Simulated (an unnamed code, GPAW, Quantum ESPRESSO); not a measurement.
# Angle-resolved view of bilayer AB-type graphene, part 4 of 9

Aim: the bands that angle-resolved photoemission would see on bilayer AB-type graphene, and the vacuum level.

What experiments report for this system:
- Work function, as-grown bilayer on CuNi(111): 4.4 eV (UPS, He I; as-grown CVD bilayer on single-crystal CuNi(111); Bilayer on CuNi(111) metal; substrate doping or interface dipole may shift the work function from the free-standing value). “Chemically Induced Transformation of CVD-Grown Bilayer Graphene into Single Layer Diamond”, 2019, arxiv:1901.02131.
- Band energy, gamma1 interlayer hopping, equal to the splitting of the two conduction bands at K; from SWM fit: 0.3 eV (resonant Raman, G' band dispersion with double-resonance fit; exfoliated bilayer flake on 300 nm SiO2/Si; Tight-binding (SWM) parameter fitted to double-resonance Raman dispersion, not a directly observed band splitting; some SWM parameters not determined.). “Probing the Electronic Structure of Bilayer Graphene by Raman Scattering”, 2007, arxiv:0708.1345.
- Core-level shift, C 1s shift of bilayer relative to monolayer: -160 meV (synchrotron scanning photoelectron microscopy; exfoliated bilayer against CVD monolayer, both suspended; Difference of binding energies from different spots; lay 1L value has 0.05 eV uncertainty). “Intrinsic core level photoemission of suspended graphene”, 2018, arxiv:1807.11870.

unnamed code, Quantum ESPRESSO 7.5 and GPAW 26.7.0; DFT, LDA, plane-wave PAW, default files, scalar-relativistic (the session's first sound run).

So far, work function, upper face (eV): step 3 (relaxation) 4.55; step 4 (layer-resolved bands, DOS and potential) 4.55. Also gap on the k-mesh (eV): step 2 (the crystal that the slab is cut from) 0.771.

### Step 5. The same cell in Quantum ESPRESSO

This step: DFT, LDA, plane waves, ultrasoft GBRV pseudopotentials, scalar-relativistic (Quantum ESPRESSO 7.5).

The main run's cell is run in Quantum ESPRESSO, with other potentials, to see which digits hang on the program.

Contents of scf.in:

```
&control
  calculation = 'scf'
  prefix = 'pes'
  outdir = './tmp'
  pseudo_dir = './pp'
  tprnfor = .true.
/
&system
  ibrav = 0
  nat = 4
  ntyp = 1
  ecutwfc = 40.0
  ecutrho = 200.0
  occupations = 'smearing'
  nbnd = 16
  smearing = 'fd'
  degauss = 0.00367
/
&electrons
  conv_thr = 4e-09
  mixing_beta = 0.3
  electron_maxstep = 120
  mixing_mode = 'local-TF'
/
ATOMIC_SPECIES
C 12.0110 c_lda_v1.2.uspp.F.UPF
CELL_PARAMETERS angstrom
 2.445006980 -0.000000000 -0.000000000
 -1.222503490 2.117438158 -0.000000000
 -0.000000000 -0.000000000 18.400563633
ATOMIC_POSITIONS crystal
C 0.333333333 0.666666667 0.584530711
C 0.666666667 0.333333333 0.584485418
C 0.666666667 0.333333333 0.415514582
C 0.000000000 0.000000000 0.415469289
K_POINTS automatic
18 18 1 0 0 0
```

The run is started by

```
$ OMP_NUM_THREADS=1 mpirun -n 8 pw.x -nk 8 -in scf.in > scf.out
```

The log of the run:

```text
Program PWSCF v.7.5 starts

     This program is part of the open-source Quantum ESPRESSO suite
     for quantum simulation of materials; please cite
         "P. Giannozzi et al., J. Phys.:Condens. Matter 21 395502 (2009);
         "P. Giannozzi et al., J. Phys.:Condens. Matter 29 465901 (2017);
         "P. Giannozzi et al., J. Chem. Phys. 152 154105 (2020);
          URL
     in publications or presentations arising from this work. More details at

     Parallel version (MPI & OpenMP), running on       8 processor cores
     Number of MPI processes:                 8
     Threads/MPI process:                     1

     MPI processes distributed on     1 nodes
     218524 MiB available memory on the printing compute node when the environment starts

     Current dimensions of program PWSCF are:
     Max number of different atomic species (ntypx) = 10
     Max number of k-points (npk) =  40000
     Max angular momentum in pseudopotentials (lmaxx) =  4
     Message from routine setup:
     using ibrav=0 with symmetry is DISCOURAGED, use correct ibrav instead

     K-points division:     npool     =       8
     Subspace diagonalization in iterative solution of the eigenvalue problem:
     a serial algorithm will be used

     G-vector sticks info
     --------------------
     sticks:   dense  smooth     PW     G-vecs:    dense   smooth      PW
     Sum         301     241     85                30733    22017    4113

     Using Slab Decomposition

     bravais-lattice index     =            0
     lattice parameter (alat)  =       4.6204  a.u.
     unit-cell volume          =     642.8632 (a.u.)^3
     number of atoms/cell      =            4
     number of atomic types    =            1
     number of electrons       =        16.00
     number of Kohn-Sham states=           16
     kinetic-energy cutoff     =      40.0000  Ry
     charge density cutoff     =     200.0000  Ry
     scf convergence threshold =      4.0E-09
     mixing beta               =       0.3000
     number of iterations used =            8  local-TF  mixing
     Exchange-correlation= SLA  PZ   NOGX NOGC
                           (   1   1   0   0   0   0   0)

     celldm(1)=   4.620394  celldm(2)=   0.000000  celldm(3)=   0.000000
     celldm(4)=   0.000000  celldm(5)=   0.000000  celldm(6)=   0.000000

     crystal axes: (cart. coord. in units of alat)
               a(1) = (   1.000000  -0.000000  -0.000000 )
               a(2) = (  -0.500000   0.866025  -0.000000 )
               a(3) = (  -0.000000  -0.000000   7.525771 )

     reciprocal axes: (cart. coord. in units 2 pi/alat)
               b(1) = (  1.000000  0.577350  0.000000 )
               b(2) = (  0.000000  1.154701  0.000000 )
               b(3) = (  0.000000  0.000000  0.132877 )

     PseudoPot. # 1 for C  read from file:
     ./pp/c_lda_v1.2.uspp.F.UPF
     Pseudo is Ultrasoft + core correction, Zval =  4.0
     Generated by new atomic code, or converted to UPF format
     Using radial grid of  721 points,  4 beta functions with:
                l(1) =   0
                l(2) =   0
                l(3) =   1
                l(4) =   1
     Q(r) pseudized with  8 coefficients,  rinner =    1.100   1.100   1.100

     atomic species   valence    mass     pseudopotential
     C                 4.00    12.01100     C ( 1.00)

     12 Sym. Ops., with inversion, found ( 6 have fractional translation)

   Cartesian axes

     site n.     atom                  positions (alat units)
         1        C      tau(   1) = (  -0.0000000   0.5773503   4.3990445  )
         2        C      tau(   2) = (   0.5000000   0.2886751   4.3987036  )
         3        C      tau(   3) = (   0.5000000   0.2886751   3.1270678  )
         4        C      tau(   4) = (   0.0000000   0.0000000   3.1267269  )

     number of k points=    37  Fermi-Dirac smearing, width (Ry)=  0.0037
                       cart. coord. in units 2pi/alat
        k(    1) = (   0.0000000   0.0000000   0.0000000), wk =   0.0061728
        k(    2) = (   0.0000000   0.0641500   0.0000000), wk =   0.0370370
        k(    3) = (   0.0000000   0.1283001   0.0000000), wk =   0.0370370
        k(    4) = (   0.0000000   0.1924501   0.0000000), wk =   0.0370370
        k(    5) = (   0.0000000   0.2566001   0.0000000), wk =   0.0370370
        k(    6) = (   0.0000000   0.3207501   0.0000000), wk =   0.0370370
        k(    7) = (   0.0000000   0.3849002   0.0000000), wk =   0.0370370
        k(    8) = (   0.0000000   0.4490502   0.0000000), wk =   0.0370370
        k(    9) = (   0.0000000   0.5132002   0.0000000), wk =   0.0370370
        k(   10) = (   0.0000000  -0.5773503   0.0000000), wk =   0.0185185
        k(   11) = (   0.0555556   0.0962250   0.0000000), wk =   0.0370370
        k(   12) = (   0.0555556   0.1603751   0.0000000), wk =   0.0740741
        k(   13) = (   0.0555556   0.2245251   0.0000000), wk =   0.0740741
        k(   14) = (   0.0555556   0.2886751   0.0000000), wk =   0.0740741
        k(   15) = (   0.0555556   0.3528252   0.0000000), wk =   0.0740741
        k(   16) = (   0.0555556   0.4169752   0.0000000), wk =   0.0740741
[...]
k(   30) = (   0.1666667   0.5452753   0.0000000), wk =   0.0740741
        k(   31) = (   0.2222222   0.3849002   0.0000000), wk =   0.0370370
        k(   32) = (   0.2222222   0.4490502   0.0000000), wk =   0.0740741
        k(   33) = (   0.2222222   0.5132002   0.0000000), wk =   0.0740741
        k(   34) = (   0.2222222   0.5773503   0.0000000), wk =   0.0370370
        k(   35) = (   0.2777778   0.4811252   0.0000000), wk =   0.0370370
        k(   36) = (   0.2777778   0.5452753   0.0000000), wk =   0.0740741
        k(   37) = (   0.3333333   0.5773503   0.0000000), wk =   0.0123457

     Dense  grid:    30733 G-vectors     FFT dimensions: (  24,  24, 160)

     Smooth grid:    22017 G-vectors     FFT dimensions: (  24,  24, 144)

     Initial potential from superposition of free atoms

     starting charge      15.9999, renormalised to      16.0000

     negative rho (up, down):  3.266E-04 0.000E+00
     Starting wfcs are   16 randomized atomic wfcs

     Self-consistent Calculation

     iteration #  1     ecut=    40.00 Ry     beta= 0.30
     Davidson diagonalization with overlap
     ethr =  1.00E-02,  avg # of iterations =  5.6

     negative rho (up, down):  1.993E-06 0.000E+00

[...]
ethr =  3.76E-05,  avg # of iterations =  2.2

     negative rho (up, down):  1.022E-02 0.000E+00

     total energy              =     -46.10783741 Ry
     estimated scf accuracy    <       0.00181873 Ry

     iteration #  8     ecut=    40.00 Ry     beta= 0.30
     Davidson diagonalization with overlap
     ethr =  1.14E-05,  avg # of iterations =  7.6

     negative rho (up, down):  6.808E-03 0.000E+00

     total energy              =     -46.10842391 Ry
     estimated scf accuracy    <       0.00129755 Ry

     iteration #  9     ecut=    40.00 Ry     beta= 0.30
     Davidson diagonalization with overlap
     ethr =  8.11E-06,  avg # of iterations =  5.4

     negative rho (up, down):  3.337E-03 0.000E+00

     total energy              =     -46.10710114 Ry
     estimated scf accuracy    <       0.00256890 Ry

     iteration # 10     ecut=    40.00 Ry     beta= 0.30
     Davidson diagonalization with overlap
     ethr =  8.11E-06,  avg # of iterations =  2.4

     negative rho (up, down):  5.006E-04 0.000E+00

     total energy              =     -46.10736373 Ry
     estimated scf accuracy    <       0.00009947 Ry

     iteration # 11     ecut=    40.00 Ry     beta= 0.30
     Davidson diagonalization with overlap
     ethr =  6.22E-07,  avg # of iterations =  4.8

     negative rho (up, down):  5.686E-04 0.000E+00

     total energy              =     -46.10737728 Ry
     estimated scf accuracy    <       0.00000303 Ry

     iteration # 12     ecut=    40.00 Ry     beta= 0.30
     Davidson diagonalization with overlap
     ethr =  1.90E-08,  avg # of iterations =  2.0

     negative rho (up, down):  1.343E-04 0.000E+00

     total energy              =     -46.10737677 Ry
     estimated scf accuracy    <       0.00000050 Ry

     iteration # 13     ecut=    40.00 Ry     beta= 0.30
     Davidson diagonalization with overlap
     ethr =  3.14E-09,  avg # of iterations =  5.1

     negative rho (up, down):  1.148E-04 0.000E+00

     total energy              =     -46.10737675 Ry
     estimated scf accuracy    <       0.00000018 Ry

     iteration # 14     ecut=    40.00 Ry     beta= 0.30
     Davidson diagonalization with overlap
     ethr =  1.11E-09,  avg # of iterations =  1.9

     negative rho (up, down):  1.197E-04 0.000E+00

     End of self-consistent calculation

          k = 0.0000 0.0000 0.0000 (  2771 PWs)   bands (ev):

   -19.9843 -19.7071  -8.8524  -7.4151  -3.3815  -3.3815  -3.3627  -3.3627
     3.1674   3.6647   4.2947   5.7537   6.4043   8.0602   8.0602   8.1090

          k = 0.0000 0.0642 0.0000 (  2752 PWs)   bands (ev):

   -19.9102 -19.6342  -8.7617  -7.3280  -3.6780  -3.6516  -3.5445  -3.5203
     3.2666   3.7651   4.3965   5.8542   6.4975   8.0943   8.1528   8.3818

          k = 0.0000 0.1283 0.0000 (  2772 PWs)   bands (ev):

   -19.6882 -19.4158  -8.4906  -7.0682  -4.4933  -4.4506  -3.9752  -3.9418
     3.5640   4.0659   4.7018   6.1556   6.7767   8.1318   8.2296   9.0087

          k = 0.0000 0.1925 0.0000 (  2770 PWs)   bands (ev):

   -19.3193 -19.0528  -8.0417  -6.6393  -5.6680  -5.6051  -4.5511  -4.5101
     4.0595   4.5660   5.2109   6.6559   7.2335   8.0785   8.2442   9.0078

          k = 0.0000 0.2566 0.0000 (  2760 PWs)   bands (ev):

   -18.8055 -18.5471  -7.4208  -7.0476  -6.9638  -6.0481  -5.1612  -5.1149
     4.7513   5.2597   5.9229   7.3105   7.5711   7.7121   7.9280   8.1009

          k = 0.0000 0.3208 0.0000 (  2746 PWs)   bands (ev):

   -18.1496 -17.9015  -8.5188  -8.4125  -6.6361  -5.7281  -5.6782  -5.3096
     5.6295   5.8265   6.2560   6.4990   6.8371   7.7169   7.9484   8.3046

          k = 0.0000 0.3849 0.0000 (  2748 PWs)   bands (ev):

   -17.3561 -17.1205 -10.0024  -9.8747  -6.2039  -6.1516  -5.7081  -4.4517
     4.2605   4.9718   6.7053   7.2449   7.5493   7.7759   8.0097   9.3881

          k = 0.0000 0.4491 0.0000 (  2750 PWs)   bands (ev):

   -16.4327 -16.2119 -11.4445 -11.2975  -6.5598  -6.5059  -4.6768  -3.5429
     2.7236   3.4997   7.3166   7.6197   8.0461   8.5716   9.2916  10.6767

          k = 0.0000 0.5132 0.0000 (  2744 PWs)   bands (ev):

[...]
k = 0.0000-0.5774 0.0000 (  2756 PWs)   bands (ev):

[...]
k = 0.0556 0.0962 0.0000 (  2769 PWs)   bands (ev):

[...]
k = 0.0556 0.1604 0.0000 (  2760 PWs)   bands (ev):

[...]
k = 0.0556 0.2245 0.0000 (  2762 PWs)   bands (ev):

[...]
k = 0.0556 0.2887 0.0000 (  2762 PWs)   bands (ev):

[...]
k = 0.0556 0.3528 0.0000 (  2758 PWs)   bands (ev):

[...]
k = 0.0556 0.4170 0.0000 (  2747 PWs)   bands (ev):

[...]
k = 0.0556 0.4811 0.0000 (  2749 PWs)   bands (ev):

[...]
k = 0.1667 0.5453 0.0000 (  2720 PWs)   bands (ev):

[...]
k = 0.2222 0.3849 0.0000 (  2755 PWs)   bands (ev):

[...]
k = 0.2222 0.4491 0.0000 (  2735 PWs)   bands (ev):

[...]
k = 0.2222 0.5132 0.0000 (  2728 PWs)   bands (ev):

[...]
k = 0.2222 0.5774 0.0000 (  2714 PWs)   bands (ev):

   -13.7803 -13.6817 -12.9564 -12.8962  -9.7350  -9.6297  -2.0033  -1.4753
     0.8571   0.8642  10.3905  10.7210  11.2169  11.7912  11.8452  11.9557

          k = 0.2778 0.4811 0.0000 (  2713 PWs)   bands (ev):

   -14.6684 -14.4791 -11.5722 -11.4935 -10.2026 -10.1461  -2.6546  -1.7053
     1.1913   1.6883  10.0777  10.3906  10.5765  11.9247  11.9391  12.4365

          k = 0.2778 0.5453 0.0000 (  2702 PWs)   bands (ev):

   -13.6848 -13.5286 -12.4236 -12.3198 -10.6543 -10.5687  -1.6623  -0.9736
     0.3446   0.7701  10.1200  10.3095  11.6852  12.3223  12.6500  13.0267

          k = 0.3333 0.5774 0.0000 (  2676 PWs)   bands (ev):

   -12.8990 -12.8045 -12.8045 -12.7190 -11.1198 -11.1198  -0.8794  -0.3763
    -0.3763   0.1716  10.0450  10.0450  12.3657  12.6532  12.6532  13.7100

     the Fermi energy is    -0.3763 ev

!    total energy              =     -46.10737682 Ry
     estimated scf accuracy    <          3.5E-09 Ry
     smearing contrib. (-TS)   =      -0.00006287 Ry
     internal energy E=F+TS    =     -46.10731395 Ry

     The total energy is F=E-TS. E is the sum of the following terms:
     one-electron contribution =    -494.47365915 Ry
     hartree contribution      =     250.84796097 Ry
     xc contribution           =     -14.51516503 Ry
     ewald contribution        =     212.03354926 Ry

     convergence has been achieved in  14 iterations

     negative rho (up, down):  1.197E-04 0.000E+00

     Forces acting on atoms (cartesian axes, Ry/au):

     atom    1 type  1   force =     0.00000000   -0.00000000    0.00212125
     atom    2 type  1   force =    -0.00000000   -0.00000000    0.00170302
     atom    3 type  1   force =    -0.00000000   -0.00000000   -0.00170302
     atom    4 type  1   force =     0.00000000    0.00000000   -0.00212125

     Total force =     0.003847     Total SCF correction =     0.000070

     XML data file, charge density, pseudopotentials, collected wavefunctions

     Called by init_run:

     Called by electrons:

     Called by c_bands:

     Called by *egterg:

     Called by h_psi:

     General routines

     Parallel routines

=------------------------------------------------------------------------------=
   JOB DONE.
=------------------------------------------------------------------------------=
```

Numbers from this step:

```
free energy  : -627.3228 eV
Fermi energy : -0.3763 eV
```

### Step 6. Quantum ESPRESSO: planar potential

pp.x writes the bare plus Hartree potential and average.x takes its planar mean, whose flat part in the vacuum is the vacuum level.

Contents of pp.in:

```
&inputpp
  prefix = 'pes'
  outdir = './tmp'
  filplot = 'v.dat'
  plot_num = 11
/
```

Contents of average.in:

```
1
v.dat
1.0
400
3
3.779
```

The run is started by

```
$ OMP_NUM_THREADS=1 pp.x -in pp.in > pp.out
$ OMP_NUM_THREADS=1 average.x < average.in > average.out
```

The log of the run:

```text
[banner, memory and clock lines left out]
Program POST-PROC v.7.5 starts

          URL

     ./tmp/pes.save/

     IMPORTANT: XC functional enforced from input :
     Exchange-correlation= PZ
                           (   1   1   0   0   0   0   0)
     Any further DFT definition will be discarded
     Please, verify this is what you really want

     G-vector sticks info

     negative rho (up, down):  1.197E-04 0.000E+00

     Calling punch_plot, plot_num =  11
     Writing data to file  v.dat
     Message from routine chdens:
     namelist plot not found or invalid, exiting
```

Hardware: 1 MPI rank.

This step gave:

| Quantity | Value |
| --- | --- |
| work function, upper face | 4.559 eV |
| work function, lower face | 4.559 eV |

From the Fermi level. Table of planar mean, electrostatic potential by z:

z (Å), planar mean, electrostatic potential (eV) and a bar from the least value:
```
      0.0        4.6 ##############################
      0.5        4.6 ##############################
      1.0        4.6 ##############################
      1.5        4.6 ##############################
      2.0        4.6 ##############################
      2.5        4.6 ##############################
      3.0        4.6 ##############################
      3.5        4.6 ##############################
      4.0        4.6 ##############################
      4.5        4.6 ##############################
      5.0        4.6 ##############################
      5.5        4.5 ##############################
      6.0        4.3 ##############################
      6.5        3.1 #############################
      7.0       -3.6 ######################
      7.5      -26.4 
      8.0      -16.4 ##########
      8.5        0.5 ##########################
      9.0        3.7 #############################
      9.5        3.5 #############################
     10.0       -1.1 #########################
     10.5      -21.7 #####
     11.0      -22.2 ####
     11.5       -1.3 ########################
     12.0        3.5 #############################
     12.5        4.4 ##############################
     13.0        4.5 ##############################
     13.5        4.6 ##############################
     14.0        4.6 ##############################
     14.5        4.6 ##############################
     15.0        4.6 ##############################
     15.5        4.6 ##############################
     16.0        4.6 ##############################
     16.5        4.6 ##############################
     17.0        4.6 ##############################
     17.5        4.6 ##############################
     18.0        4.6 ##############################
```

(Part 4 of 9 ends here.)

[Logs are printed without paths, hosts, clocks, repeated set-up lines and the standing remarks that a program may print on its own settings, such as how far it seeks lower states.]

[Hosts, paths, dates, database ids (printed as entryN), source tags and the programs' standing remarks are cut or masked in the printed files.]

[Maps of the electrostatic potential energy from the unnamed code leave out the sawtooth potential of an applied field or a dipole correction, so their vacuum need not be flat; work functions include it.]
